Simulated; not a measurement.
# YOF (R-3m): V_F, q = −1, part 2 of 2

Aim: the structure, spin and electronic states of V_F in YOF (R-3m) with charge −1. The model is a cell of 108 host atoms with 1 F taken out.

Plane-wave PAW DFT, PBEsol, PBE0 form with 0.288 exact exchange and HSE06 form with 0.3 exact exchange; relaxation and single points of a defect supercell at fixed charge in a uniform background.

So far. Step 3 (Single point on the relaxed structure): Under PBEsol at the first k-point of a 2×2×2 shifted mesh, the highest filled state is spread over 11 of 107 atoms, and the lowest empty one, 0.79 eV above it, is spread over 43 of 107 atoms.

### 4. Levels and charges at this geometry, PBE0 form with 0.288 exact exchange

Level of this step: plane-wave PAW DFT, PBE0 form with 0.288 exact exchange; single point of a supercell at fixed charge in a uniform background.

Exact exchange opens the gap and lessens the self-interaction that spreads bound carriers; this run is a single point, since a relaxation would cost many times more. This run also reports how far each state near the gap is spread.

The sampling is now the zone centre alone.

Contents of qm1.hyb/input.yaml:

```yaml
crystal:
  checkpoint: "../qm1.relax.run"
  host: checkpoint
total_charge: -1
basis:
  ecutwfc: 420
  xc_grid: 2
hamiltonian:
  xc: { preset: pbe0, exx: 0.288 }
kpoints:
  mp_grid: { grid: [1, 1, 1] }
scf:
  occupations: { method: fixed }
  max_iter: 80
output:
  forces: true
  charged_corrections:
    epsilon: [3.56, 3.56, 3.3]
    static_epsilon: [13.89, 13.89, 13.36]
    defect_position: [0.623159, 0.289826, 0.695783]
  eigenvalues: true
  eigenstates: { localisation: true }
checkpoint:
  read: "../qm1.relax.run"
  write: "../qm1.hyb.run"
  compress: false
  write_wavefunctions: false
  write_every: 100000
```

The run is started by

```sh
$ dft run input.yaml --threads 32 --pin off --max-ram 131891MiB --backend cuda --events-out ev --progress --plain --runs-dir out
```

Numbers of over 12 decimals in the logs are rounded to 6 here.

What it wrote:

```text
[...]
Warning: checkpoint.read: hamiltonian.xc differs: saved pbesol, current {"exchange":"pbe","correlation":"pbe","exx":{"coeff":0.288,"omega":null}}; the SCF iterates under this deck's functional from the saved state
[...]
davidson cushion auto → on  (no smearing: the cushion is to keep the highest requested band from converging to the state above it; pin scf.eigensolver.cushion to override)
[...]
GPU FFT provider: cuFFT
GPU libraries: cuBLAS 13.8.1, cuFFT 12.4.0, cuSOLVER 12.3.2
[...]
Crystal: 107 atoms, lattice volume = 1413.913 Å³
Basis set: ecut = 420 eV, 27563 PW (Γ), exchange–correlation on 160×160×180 points (8 copies of the dense FFT grid, shifted against one another)
Bands: 536, of which v1, the nominal top of the filled ones, is band 429 counted from 1 (428 counted from 0)
Symmetry: 1 space group operations
[...]
k-points: 1
[...]
GPU buffer pool allocated for 576000 grid points (all kernels)
[...]
SCF 3 converged in 8 iterations: F = -187582.233443 eV  dr2 = 1.39e-8
[...]
hybrid outer 2: dexx = +1.051e-4 eV, tail = 2.92e-7 eV, Δε = 1.38e-2 eV (about 2.53e-4 eV left of the loop's levels), ΔF = 4.52e-2 eV/Å (tail 3.27e-3)
[...]
SCF 4 converged in 2 iterations: F = -187582.233447 eV  dr2 = 3.87e-9
[...]
hybrid SCF converged: 3 outer / 16 inner (+6 warm-up), last move |dexx| = 7.51e-9 eV, tail = 8.64e-9 eV
Stability not checked: this state was not tested for a lower state beside it, because the functional holds exact exchange (a hybrid, or Hartree-Fock), whose exchange loop this test does not read (fock_operator; see scf.lower_state_search)
Free energy (F): -187582.233447 eV
[...]
Internal energy: -187582.233447 eV  (E = F + TS)
E sigma→0 (E₀):  -187582.233447 eV
Fermi energy:    11.621768 eV
[...]
--- Forces (eV/Å), atoms counted from 1 ---
  atom   1  Y     -0.00772335    -0.00446254     0.01698270
  atom   2  Y      0.00200267     0.00010107    -0.03852993
  [... 4 atoms left out ...]
  [... 101 more lines of this table ...]
  max |Σ_I F_I| component: 8.86e-5 eV/Å
[...]
--- Band table (eV) ---
[...]
```

The job ended after 8.9 s (1 × NVIDIA GB200 with 32 threads of Arm Neoverse V2, shared host; peak memory 2.5 GiB; 34 s of CPU time).

Under PBE0 form with 0.288 exact exchange at the zone centre alone the largest force component on this structure is 0.33 eV/Å, so it isn't at rest in these settings.

Under PBE0 form with 0.288 exact exchange at the zone centre alone, the highest filled state is spread over 10 of 107 atoms, and the lowest empty one, 2.53 eV above it, is spread over 43 of 107 atoms.

### 5. Single point, HSE06 form with 0.3 exact exchange

Exact exchange opens the gap and lessens the self-interaction that spreads bound carriers; this run is a single point, since a relaxation would cost many times more.

qm1.hyb2/input.yaml, as its differences from qm1.hyb/input.yaml of step 4:

```diff
@@ -8,3 +8,3 @@
 hamiltonian:
-  xc: { preset: pbe0, exx: 0.288 }
+  xc: { preset: hse06, exx: 0.3 }
 kpoints:
@@ -21,6 +21,5 @@
   eigenvalues: true
-  eigenstates: { localisation: true }
 checkpoint:
   read: "../qm1.relax.run"
-  write: "../qm1.hyb.run"
+  write: "../qm1.hyb2.run"
   compress: false
```

What it wrote:

```text
[...]
exact exchange: scf.exx.singularity resolves to wigner_seitz, which cuts the screened interaction at the faces of the exchange supercell's Wigner-Seitz cell, so that each pair interacts once, at the shortest of its separations (the periodic images that this [...]
[...]
GPU FFT provider: cuFFT
GPU libraries: cuBLAS 13.8.1, cuFFT 12.4.0, cuSOLVER 12.3.2
[...]
Crystal: 107 atoms, lattice volume = 1413.913 Å³
Basis set: ecut = 420 eV, 27563 PW (Γ), exchange–correlation on 160×160×180 points (8 copies of the dense FFT grid, shifted against one another)
Bands: 536, of which v1, the nominal top of the filled ones, is band 429 counted from 1 (428 counted from 0)
Symmetry: 1 space group operations
[...]
k-points: 1
[...]
GPU buffer pool allocated for 576000 grid points (all kernels)
[...]
SCF iter   6: F=-187485.448154 eV  HF=-187485.448196 eV  |Δ(HF+E_count)|=   8.39e-6  Δρ=6.70e-5  dr2=6.53e-5  Hψ=1470
[...]
SCF iter   7: F=-187587.443215 eV  HF=-187587.443231 eV  |Δ(HF+E_count)|=   1.43e-4  Δρ=3.38e-5  dr2=3.33e-5  Hψ=1334
SCF 2 stopped early in 7 iterations: F = -187587.443215 eV  dr2 = 3.33e-5
[...]
hybrid outer 1: dexx = +7.384e-1 eV, tail = 7.24e-4 eV
SCF iter   1: F=—  HF=-187587.442028 eV  |Δ(HF+E_count)|=         —  Δρ=7.95e-5  dr2=4.78e-5  Hψ=1484
[...]
SCF iter   7: F=-187587.442033 eV  HF=-187587.442033 eV  |Δ(HF+E_count)|=   1.82e-8  Δρ=5.11e-7  dr2=8.84e-9 sched 2.05e-12)  Hψ=1267
SCF 3 converged in 7 iterations: F = -187587.442033 eV  dr2 = 8.84e-9
[...]
Free energy (F): -187587.442036 eV
[...]
Internal energy: -187587.442036 eV  (E = F + TS)
E sigma→0 (E₀):  -187587.442036 eV
Fermi energy:    12.024863 eV
[...]
--- Forces (eV/Å), atoms counted from 1 ---
  atom   1  Y     -0.00719002    -0.00441809    -0.00591479
  atom   2  Y      0.00081521    -0.00036719    -0.01216135
  [... 4 atoms left out ...]
  [... 101 more lines of this table ...]
  max |Σ_I F_I| component: 1.79e-4 eV/Å
[...]
--- Band table (eV) ---
[...]
```

Elapsed: 7.9 s, on 1 × NVIDIA GB200 with 32 threads; peak memory 2.5 GiB.

Under HSE06 form with 0.3 exact exchange at the zone centre alone the largest force component on this structure is 0.29 eV/Å, so it isn't at rest in these settings. Filled and empty levels lie 1.74 eV apart, against 0.86 eV under PBEsol at the same k-points.

### 6. Results

| Item | Value |
| --- | --- |
| charge | −1 |
| total moment | none, the run has no spin polarisation |
| energy gained in the first finished relaxation of this state as set up | 3.54 eV, from the randomly displaced start |
| largest displacement from the ideal sites (PBEsol) | 0.08 Å |
| atoms nearest to the centre (PBEsol) | Y 2.35, Y 2.35, Y 2.35, Y 2.37, F 2.62, F 2.63, F 2.63 Å |
| highest filled state at the first k-point (PBEsol, 2×2×2 shifted mesh) | spread over 11 of 107 atoms |
| lowest empty state at the first k-point (PBEsol, 2×2×2 shifted mesh) | 0.79 eV above it, spread over 43 of 107 atoms |
| highest filled state at the first k-point (PBE0 form with 0.288 exact exchange, zone centre alone) | spread over 10 of 107 atoms |
| lowest empty state at the first k-point (PBE0 form with 0.288 exact exchange, zone centre alone) | 2.53 eV above it, spread over 43 of 107 atoms |

In words: At charge −1 the cell relaxes by 3.54 eV from its start (a figure that depends in part on that start) in its first finished relaxation; after the last one (PBEsol) atoms stand up to 0.08 Å from the ideal sites; at the first k-point (PBEsol, 2×2×2 shifted mesh) the highest filled state is spread over 11 of 107 atoms and the lowest empty one lies 0.79 eV above it. The energy fell by 3.542 eV from the randomly displaced start; against the sites as typed, Y90 ends farthest off, by 0.08 Å, once the mean shift is taken out. Under PBEsol at a 2×2×2 shifted mesh the largest force component on this structure is 0.21 eV/Å, so it isn't at rest in these settings. Under PBE0 form with 0.288 exact exchange at the zone centre alone the largest force component on this structure is 0.33 eV/Å, so it isn't at rest in these settings. Limits (PBEsol results): PBEsol makes the gap too small and tends to spread out bound carriers; force components of up to 0.21 eV/Å remain in a run at the final settings.

[Logs are printed without paths, hosts, clocks, repeated set-up lines and the standing remarks that a program may print on its own settings, such as how far it seeks lower states.]

[Hosts, paths, dates, database ids (printed as entryN), source tags and the programs' standing remarks are cut or masked in the printed files.]

[A defect's name tells the site on which it was built; relaxed atoms can leave that site.]

[For some hosts the program warned that the k-mesh of the response run may be too coarse for force constants and the static dielectric constant; such warnings are not shown here.]
